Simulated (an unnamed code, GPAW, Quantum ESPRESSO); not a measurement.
# Bands by layer and vacuum level of the (100) face of fcc Ca (4-atom slab), part 5 of 6

Aim: the bands that angle-resolved photoemission would see on the (100) face of fcc Ca (4-atom slab), and the vacuum level.

unnamed code, Quantum ESPRESSO 7.5 and GPAW 26.7.0; DFT, PBE, plane-wave PAW, default files, scalar-relativistic (the session's first sound run).

So far, work function, upper face (eV): step 3 (relaxing the atoms, PBE) 2.76; step 4 (layer-resolved bands, DOS and potential, PBE) 2.75; step 6 (Quantum ESPRESSO: planar potential) 2.75.

## Step 8: Quantum ESPRESSO: bands

Level of this step: DFT, PBE, plane waves, ultrasoft GBRV pseudopotentials, scalar-relativistic (Quantum ESPRESSO).

The bands are solved at chosen points on the fixed potential, and their plane-wave coefficients give each state's share by layer.

The input, bands.in:

```
&control
  calculation = 'bands'
  prefix = 'pes'
  outdir = './tmp'
  pseudo_dir = './pp'
  verbosity = 'high'
/
&system
  ibrav = 0
  nat = 4
  ntyp = 1
  ecutwfc = 40.0
  ecutrho = 200.0
  occupations = 'smearing'
  nbnd = 31
  smearing = 'fd'
  degauss = 0.00367
/
&electrons
  conv_thr = 2.4e-08
  mixing_beta = 0.3
  electron_maxstep = 120
  mixing_mode = 'local-TF'
  diago_full_acc = .true.
/
ATOMIC_SPECIES
Ca 40.0780 ca_pbe_v1.uspp.F.UPF
CELL_PARAMETERS angstrom
 3.951595536 0.000000000 0.000000000
 -3.951595536 3.951595536 0.000000000
 0.000000000 0.000000000 24.382600000
ATOMIC_POSITIONS crystal
Ca 1.000000000 1.000000000 0.665957923
Ca 1.000000000 0.500000000 0.557299058
Ca 1.000000000 1.000000000 0.442700942
Ca 1.000000000 0.500000000 0.334042077
K_POINTS crystal
37
 0.50000000 0.00000000 0.00000000 1
 0.45833333 0.00000000 0.00000000 1
 0.41666667 0.00000000 0.00000000 1
 0.37500000 0.00000000 0.00000000 1
 0.33333333 0.00000000 0.00000000 1
 0.29166667 0.00000000 0.00000000 1
 ! [... 29 more points ...]
 0.05555556 0.05555556 0.00000000 1
 0.02777778 0.02777778 0.00000000 1
```

Started as:

```bash
OMP_NUM_THREADS=1 mpirun -n 4 pw.x -nk 4 -in bands.in > bands.out
```

Numbers of over 12 decimals in the logs are rounded to 6 here.

Log:

```text
[banner, memory and clock lines left out]
Program PWSCF v.7.5 starts

          URL

     Atomic positions and unit cell read from directory:
     ./tmp/pes.save/

     Message from routine setup:
     using ibrav=0 with symmetry is DISCOURAGED, use correct ibrav instead

     G-vector sticks info

     bravais-lattice index     =            0
     lattice parameter (alat)  =       7.4674  a.u.
     unit-cell volume          =    2569.3401 (a.u.)^3
     number of atoms/cell      =            4
     number of atomic types    =            1
     number of electrons       =        40.00
     number of Kohn-Sham states=           31
     kinetic-energy cutoff     =      40.0000  Ry
     charge density cutoff     =     200.0000  Ry
     Exchange-correlation= SLA  PW   PBE  PBE
                           (   1   4   3   4   0   0   0)

     celldm(1)=   7.467433  celldm(2)=   0.000000  celldm(3)=   0.000000
     celldm(4)=   0.000000  celldm(5)=   0.000000  celldm(6)=   0.000000

     crystal axes: (cart. coord. in units of alat)
               a(1) = (   1.000000   0.000000   0.000000 )
               a(2) = (  -1.000000   1.000000   0.000000 )
               a(3) = (   0.000000   0.000000   6.170318 )

     reciprocal axes: (cart. coord. in units 2 pi/alat)
               b(1) = (  1.000000  1.000000 -0.000000 )
               b(2) = (  0.000000  1.000000  0.000000 )
               b(3) = (  0.000000 -0.000000  0.162066 )

     PseudoPot. # 1 for Ca read from file:
     ./pp/ca_pbe_v1.uspp.F.UPF
     Pseudo is Ultrasoft + core correction, Zval = 10.0
     Generated by new atomic code, or converted to UPF format
     Using radial grid of  845 points,  6 beta functions with:
                l(1) =   0
                l(2) =   0
                l(3) =   1
                l(4) =   1
                l(5) =   2
                l(6) =   2
     Q(r) pseudized with  8 coefficients,  rinner =    1.500   1.500   1.500
                                                       1.500   1.500

     atomic species   valence    mass     pseudopotential
     Ca               10.00    40.07800     Ca( 1.00)

     16 Sym. Ops., with inversion, found ( 8 have fractional translation)

                                    s                        frac. trans.

      isym =  1     identity

 cryst.   s( 1) = (     1          0          0      )
                  (     0          1          0      )
                  (     0          0          1      )

 cart.    s( 1) = (  1.0000000  0.0000000  0.0000000 )
                  (  0.0000000  1.0000000  0.0000000 )
                  (  0.0000000  0.0000000  1.0000000 )

      isym =  2     180 deg rotation - cart. axis [0,0,1]

 cryst.   s( 2) = (    -1          0          0      )
                  (     0         -1          0      )
                  (     0          0          1      )

 cart.    s( 2) = ( -1.0000000  0.0000000  0.0000000 )
                  (  0.0000000 -1.0000000  0.0000000 )
                  (  0.0000000  0.0000000  1.0000000 )

      isym =  3     180 deg rotation - cart. axis [0,1,0]

 cryst.   s( 3) = (    -1          0          0      )    f =(  0.0000000 )
                  (     2          1          0      )       (  0.5000000 )
                  (     0          0         -1      )       (  0.0000000 )

 cart.    s( 3) = ( -1.0000000  0.0000000  0.0000000 )    f =( -0.5000000 )
                  (  0.0000000  1.0000000  0.0000000 )       (  0.5000000 )
                  (  0.0000000  0.0000000 -1.0000000 )       (  0.0000000 )

      isym =  4     180 deg rotation - cart. axis [1,0,0]

 cryst.   s( 4) = (     1          0          0      )    f =(  0.0000000 )
                  (    -2         -1          0      )       (  0.5000000 )
                  (     0          0         -1      )       (  0.0000000 )

 cart.    s( 4) = (  1.0000000  0.0000000  0.0000000 )    f =( -0.5000000 )
                  (  0.0000000 -1.0000000  0.0000000 )       (  0.5000000 )
                  (  0.0000000  0.0000000 -1.0000000 )       (  0.0000000 )

      isym =  5     180 deg rotation - cart. axis [1,1,0]

 cryst.   s( 5) = (     1          1          0      )    f =(  0.0000000 )
                  (     0         -1          0      )       (  0.5000000 )
                  (     0          0         -1      )       (  0.0000000 )

 cart.    s( 5) = (  0.0000000  1.0000000  0.0000000 )    f =( -0.5000000 )
                  (  1.0000000  0.0000000  0.0000000 )       (  0.5000000 )
                  (  0.0000000  0.0000000 -1.0000000 )       (  0.0000000 )

      isym =  6     180 deg rotation - cart. axis [1,-1,0]

 cryst.   s( 6) = (    -1         -1          0      )    f =(  0.0000000 )
                  (     0          1          0      )       (  0.5000000 )
                  (     0          0         -1      )       (  0.0000000 )

 cart.    s( 6) = (  0.0000000 -1.0000000  0.0000000 )    f =( -0.5000000 )
                  ( -1.0000000  0.0000000  0.0000000 )       (  0.5000000 )
                  (  0.0000000  0.0000000 -1.0000000 )       (  0.0000000 )

      isym =  7      90 deg rotation - cart. axis [0,0,-1]

 cryst.   s( 7) = (    -1         -1          0      )
                  (     2          1          0      )
                  (     0          0          1      )

 cart.    s( 7) = (  0.0000000  1.0000000  0.0000000 )
                  ( -1.0000000  0.0000000  0.0000000 )
                  (  0.0000000  0.0000000  1.0000000 )

      isym =  8      90 deg rotation - cart. axis [0,0,1]

 cryst.   s( 8) = (     1          1          0      )
                  (    -2         -1          0      )
                  (     0          0          1      )

 cart.    s( 8) = (  0.0000000 -1.0000000  0.0000000 )
                  (  1.0000000  0.0000000  0.0000000 )
                  (  0.0000000  0.0000000  1.0000000 )

      isym =  9     inversion

 cryst.   s( 9) = (    -1          0          0      )    f =(  0.0000000 )
[...]
cart.    s( 9) = ( -1.0000000  0.0000000  0.0000000 )    f =( -0.5000000 )
[...]
isym = 10     inv. 180 deg rotation - cart. axis [0,0,1]

 cryst.   s(10) = (     1          0          0      )    f =(  0.0000000 )
[...]
cart.    s(10) = (  1.0000000  0.0000000  0.0000000 )    f =( -0.5000000 )
[...]
isym = 11     inv. 180 deg rotation - cart. axis [0,1,0]

 cryst.   s(11) = (     1          0          0      )
[...]
cart.    s(11) = (  1.0000000  0.0000000  0.0000000 )
[...]
isym = 12     inv. 180 deg rotation - cart. axis [1,0,0]

 cryst.   s(12) = (    -1          0          0      )
[...]
k(   16) = (   0.0000000   0.1875000   0.0000000), wk =   0.0540541
[...]
cryst. coord.
[...]
k(   30) = (   0.2222222   0.2222222   0.0000000), wk =   0.0540541
        k(   31) = (   0.1944444   0.1944444   0.0000000), wk =   0.0540541
        k(   32) = (   0.1666667   0.1666667   0.0000000), wk =   0.0540541
        k(   33) = (   0.1388889   0.1388889   0.0000000), wk =   0.0540541
        k(   34) = (   0.1111111   0.1111111   0.0000000), wk =   0.0540541
        k(   35) = (   0.0833333   0.0833333   0.0000000), wk =   0.0540541
        k(   36) = (   0.0555556   0.0555556   0.0000000), wk =   0.0540541
        k(   37) = (   0.0277778   0.0277778   0.0000000), wk =   0.0540541

     Dense  grid:   122819 G-vectors     FFT dimensions: (  36,  48, 216)

     Smooth grid:    87765 G-vectors     FFT dimensions: (  32,  48, 192)

     The potential is recalculated from file :
     ./tmp/pes.save/charge-density

     negative rho (up, down):  1.614E-05 0.000E+00
     Starting wfcs are   40 randomized atomic wfcs

     Band Structure Calculation
     Davidson diagonalization with overlap

     Computing kpt #:     1  of    10 on this pool

     Computing kpt #:     2  of    10 on this pool

     Computing kpt #:     3  of    10 on this pool

     Computing kpt #:     4  of    10 on this pool

     Computing kpt #:     5  of    10 on this pool

     Computing kpt #:     6  of    10 on this pool

     Computing kpt #:     7  of    10 on this pool

     Computing kpt #:     8  of    10 on this pool

     Computing kpt #:     9  of    10 on this pool

     Computing kpt #:    10  of    10 on this pool

     ethr =  6.00E-11,  avg # of iterations = 77.6

     End of band structure calculation

          k = 0.5000 0.5000 0.0000 ( 10908 PWs)   bands (ev):

   -41.8091 -41.8091 -41.1863 -41.1863 -22.8236 -22.8236 -22.7880 -22.7880
   -22.7880 -22.7880 -22.2188 -22.2188 -22.1836 -22.1836 -22.1722 -22.1722
     0.4985   0.4985   0.8687   0.8687   1.3168   1.3168   1.3211   1.3211
     1.5817   1.5817   2.6646   2.6646   2.6755   2.6755   3.1945

          k = 0.4583 0.4583 0.0000 ( 10942 PWs)   bands (ev):

   -41.8092 -41.8092 -41.1865 -41.1863 -22.8238 -22.8238 -22.7871 -22.7871
   -22.7871 -22.7870 -22.2179 -22.2177 -22.1847 -22.1827 -22.1724 -22.1704
     0.3680   0.5290   0.7598   0.8843   1.3257   1.3298   1.3345   1.3599
     1.5843   1.6045   2.5659   2.5677   2.6545   2.6634   3.2368

          k = 0.4167 0.4167 0.0000 ( 10944 PWs)   bands (ev):

   -41.8096 -41.8096 -41.1870 -41.1865 -22.8246 -22.8245 -22.7845 -22.7845
   -22.7843 -22.7842 -22.2154 -22.2146 -22.1864 -22.1802 -22.1728 -22.1664
     0.0460   0.4863   0.6178   0.9042   1.3142   1.3509   1.3698   1.4455
     1.5953   1.6690   2.3744   2.3836   2.6280   2.6327   3.2875

          k = 0.3750 0.3750 0.0000 ( 10954 PWs)   bands (ev):

   -41.8102 -41.8102 -41.1880 -41.1868 -22.8257 -22.8257 -22.7803 -22.7803
   -22.7798 -22.7797 -22.2117 -22.2095 -22.1876 -22.1762 -22.1729 -22.1616
    -0.3709   0.1182   0.7487   0.8139   1.3333   1.3892   1.4107   1.5135
     1.6283   1.7156   2.2119   2.3159   2.5949   2.5965   3.2840

          k = 0.3333 0.3333 0.0000 ( 10952 PWs)   bands (ev):

   -41.8109 -41.8109 -41.1892 -41.1872 -22.8272 -22.8272 -22.7748 -22.7748
   -22.7740 -22.7739 -22.2078 -22.2029 -22.1876 -22.1722 -22.1709 -22.1569
    -0.8223  -0.2954   0.5543   0.8834   1.4336   1.4347   1.4502   1.4939
     1.7015   1.7163   2.1954   2.4202   2.5675   2.5688   3.2211

          k = 0.2917 0.2917 0.0000 ( 10989 PWs)   bands (ev):

   -41.8118 -41.8118 -41.1906 -41.1877 -22.8289 -22.8289 -22.7683 -22.7683
[...]
1.7599   1.8113   2.3356   2.5572   2.5611   2.6259   3.1196

          k = 0.2500 0.2500 0.0000 ( 10983 PWs)   bands (ev):

[...]
1.9078   1.9358   2.5419   2.5716   2.5830   2.8719   3.0324

          k = 0.2083 0.2083 0.0000 ( 10993 PWs)   bands (ev):

[...]
2.0523   2.0540   2.6123   2.6420   2.7365   3.0289   3.0440

          k = 0.1667 0.1667 0.0000 ( 10983 PWs)   bands (ev):

[...]
2.1445   2.1565   2.6745   2.7375   2.8735   3.0622   3.0957

          k = 0.1250 0.1250 0.0000 ( 11021 PWs)   bands (ev):

[...]
2.2094   2.2254   2.7497   2.8531   2.9887   3.0965   3.1151

          k = 0.0833 0.0833 0.0000 ( 11051 PWs)   bands (ev):

[...]
2.2521   2.2755   2.8269   2.9618   3.0938   3.1033   3.1367

          k = 0.0417 0.0417 0.0000 ( 11023 PWs)   bands (ev):

[...]
2.2769   2.3087   2.8920   3.0386   3.0736   3.1792   3.2016

          k = 0.0000 0.0000 0.0000 ( 11045 PWs)   bands (ev):

[...]
2.2851   2.3206   2.9202   3.0663   3.0663   3.2056   3.2056

          k = 0.0000 0.0625 0.0000 ( 11017 PWs)   bands (ev):

[...]
2.2751   2.3079   2.8876   3.0343   3.0761   3.1993   3.2014

          k = 0.0000 0.1250 0.0000 ( 11047 PWs)   bands (ev):

[...]
2.2366   2.2811   2.8114   2.9536   3.1028   3.1152   3.1868

          k = 0.0000 0.1875 0.0000 ( 11017 PWs)   bands (ev):

[...]
2.1520   2.2689   2.7289   2.8585   3.0501   3.1350   3.1576

[...]
k = 0.2222 0.4444 0.0000 ( 10957 PWs)   bands (ev):

[...]
2.0764   2.1887   2.2318   2.2346   2.6361   2.6406   3.0974

          k = 0.1944 0.3889 0.0000 ( 10967 PWs)   bands (ev):

[...]
2.0346   2.2323   2.3156   2.3185   2.6933   2.7340   3.0767

          k = 0.1667 0.3333 0.0000 ( 10977 PWs)   bands (ev):

[...]
1.9528   2.2185   2.4536   2.4689   2.7540   2.9025   3.0607

          k = 0.1389 0.2778 0.0000 ( 10989 PWs)   bands (ev):

[...]
1.9603   2.2063   2.5690   2.6181   2.8345   3.0435   3.0633

          k = 0.1111 0.2222 0.0000 ( 11009 PWs)   bands (ev):

[...]
2.0826   2.2110   2.6558   2.7328   2.9164   3.0728   3.1097

          k = 0.0833 0.1667 0.0000 ( 11040 PWs)   bands (ev):

[...]
-22.7346 -22.7346 -22.2087 -22.1763 -22.1596 -22.1477 -22.1466 -22.1368
    -2.6079  -1.9925  -0.9383   0.1156   1.3358   1.3919   1.5476   1.5542
     2.1827   2.2369   2.7344   2.8431   3.0000   3.1103   3.1234

          k = 0.0556 0.1111 0.0000 ( 11036 PWs)   bands (ev):

   -41.8160 -41.8160 -41.1970 -41.1898 -22.8363 -22.8363 -22.7391 -22.7391
   -22.7330 -22.7330 -22.2105 -22.1676 -22.1574 -22.1481 -22.1398 -22.1345
    -2.8151  -2.1912  -1.1230  -0.0528   1.3250   1.3681   1.4579   1.5856
     2.2443   2.2747   2.8165   2.9525   3.0986   3.1002   3.1469

          k = 0.0278 0.0556 0.0000 ( 11021 PWs)   bands (ev):

   -41.8165 -41.8165 -41.1976 -41.1900 -22.8370 -22.8370 -22.7336 -22.7336
   -22.7320 -22.7320 -22.2118 -22.1604 -22.1557 -22.1508 -22.1345 -22.1330
    -2.9413  -2.3125  -1.2365  -0.1580   1.2783   1.3763   1.3987   1.5953
     2.2757   2.3076   2.8887   3.0353   3.0750   3.1826   3.1982

     XML data file, pseudopotentials, collected wavefunctions

```

A(k,E), total over k along the path and E. Zero: Fermi level.

Ten even steps from '_' (0.01 eV⁻¹) to '@' (7.72 eV⁻¹), each cell a mean:
```
++--::==**####********##%%%%##++--::----++**##**********##%%
==******++============++++==**##******##**++============++==
::--==++++==--::::--==--------==++++**++++++==::::::--==----
@@@@@@@@####********++==========##%%++++==++**********======
##++==--::..::::::::----==================--::::::::::----==
++==--..::..________::--::::::------------::..________::--::
..::..................::::::--::....--==::..............::::
____::....__......__....==++--::::::::::....__......__..::==
____....__..______......::--::::::::__........______......::
______....__..............____....______....__..............
________....________....__________________....______......__
________..............____________________..............____
__________..........________________________..........______
____________......____________________________......________
____________________________________________________________
____________________________________________________________
____________________________________________________________
____________________________________________________________
____________________________________________________________
____________________________________________________________
____________________________________________________________
____________________________________________________________
```
Columns: k along the path (Å⁻¹) from 0 to 4.49 (not evenly spaced); rows upwards: E (eV) from -7.7 to 2.24.

Peaks of A(k,E) at the labelled points: for each region the eleven nearest the zero at most, each over 6 % of that point's highest, and the highest may be left out; weight and spread sum the levels within three half widths or 0.3 eV, so near peaks share levels. Peaks of the spectral function, the first 40 of 81 rows:

| point | weight on | E (eV) | A (1/eV) | weight near the peak | rms spread of levels (eV) |
| --- | --- | --- | --- | --- | --- |
| (½,0) | total | -0.3 | 5.262 | 4 | 0.185 |
| (½,0) | total | 0.06 | 5.936 | 6 | 0.335 |
| (½,0) | total | 0.52 | 10.22 | 6 | 0.124 |
| (½,0) | total | 1.86 | 8.867 | 4 | 0.005 |
| (½,0) | top | -0.28 | 1.018 | 0.996 | 0.176 |
| (½,0) | top | 0.06 | 1.738 | 1.509 | 0.307 |
| (½,0) | top | 0.5 | 2.333 | 1.703 | 0.232 |
| (½,0) | top | 1.86 | 4.186 | 1.937 | 0.005 |
| (½,0) | middle | -0.3 | 1.605 | 0.934 | 0.165 |
| (½,0) | middle | 0.06 | 0.976 | 1.077 | 0.288 |
| (½,0) | middle | 0.76 | 3.505 | 1.945 | 0.108 |
| Γ | total | -3.78 | 2.27 | 1 | 0 |
| Γ | total | -3.16 | 2.312 | 1 | 0 |
| Γ | total | -2.08 | 2.265 | 1 | 0 |
| Γ | total | -1 | 2.291 | 1 | 0 |
| Γ | total | 0.56 | 6.495 | 4 | 0.121 |
| Γ | total | 1.5 | 4.833 | 2 | 0.018 |
| Γ | top | -3.78 | 0.38 | 0.155 | 0 |
| Γ | top | -3.16 | 0.759 | 0.338 | 0 |
| Γ | top | -2.08 | 0.729 | 0.325 | 0 |
| Γ | top | -1 | 0.526 | 0.223 | 0 |
| Γ | top | 0.56 | 2.238 | 1.443 | 0.127 |
| Γ | top | 1.5 | 1.154 | 0.464 | 0.018 |
| Γ | middle | -3.8 | 0.797 | 0.369 | 0 |
| Γ | middle | -3.18 | 0.166 | 0.049 | 0 |
| Γ | middle | -2.08 | 0.671 | 0.305 | 0 |
| Γ | middle | -1 | 0.49 | 0.215 | 0 |
| Γ | middle | 0.56 | 0.906 | 0.473 | 0.093 |
| Γ | middle | 1.5 | 1.328 | 0.578 | 0.018 |
| Γ | middle | 2.24 | 1.646 | 0.977 | 0.096 |
| (0,½) | total | -1.4 | 4.897 | 4 | 0.195 |
| (0,½) | total | -1.02 | 4.948 | 4 | 0.195 |
| (0,½) | total | 0.06 | 4.767 | 2 | 0 |
| (0,½) | total | 0.62 | 4.875 | 2 | 0 |
| (0,½) | total | 1.36 | 5.047 | 2 | 0 |
| (0,½) | total | 2.02 | 8.552 | 5 | 0.086 |
| (0,½) | top | -1.4 | 0.819 | 0.897 | 0.183 |
| (0,½) | top | -1.02 | 1.418 | 0.897 | 0.183 |
| (0,½) | top | 0.06 | 1.48 | 0.62 | 0 |
| (0,½) | top | 0.62 | 1.67 | 0.698 | 0 |

Levels are drawn here with a half width of 0.15 eV, so heights of A(k,E) don't compare between steps with other widths.

## Step 9: Cross-check between programs

Same cell, functional and SCF mesh; potentials, basis and cutoffs are each program's own. Levels count from each run's own zero.

| quantity | unnamed code | QE |
| --- | --- | --- |
| work function, upper face (eV) | 2.75 | 2.75 |
| level at (½,0) (eV) | -0.31 | -0.31 |
| level at (½,0) (eV) | 0.06 | 0.06 |
| level at (½,0) (eV) | 0.51 | 0.51 |
| level at (½,0) (eV) | 0.51 | 0.51 |
| level at Γ (eV) | 0.45 | 0.45 |
| level at Γ (eV) | 0.57 | 0.57 |
| level at Γ (eV) | 0.57 | 0.57 |
| level at Γ (eV) | 0.79 | 0.79 |
| level at (0,½) (eV) | -1.02 | -1.02 |
| level at (0,½) (eV) | 0.06 | 0.05 |
| level at (0,½) (eV) | 0.62 | 0.62 |
| level at (0,½) (eV) | 1.35 | 1.35 |

[end of part 5 of 6]

[Logs are printed without paths, hosts, clocks, repeated set-up lines and the standing remarks that a program may print on its own settings, such as how far it seeks lower states.]

[Hosts, paths, dates, database ids (printed as entryN), source tags and the programs' standing remarks are cut or masked in the printed files.]

[Maps of the electrostatic potential energy from the unnamed code leave out the sawtooth potential of an applied field or a dipole correction, so their vacuum need not be flat; work functions include it.]
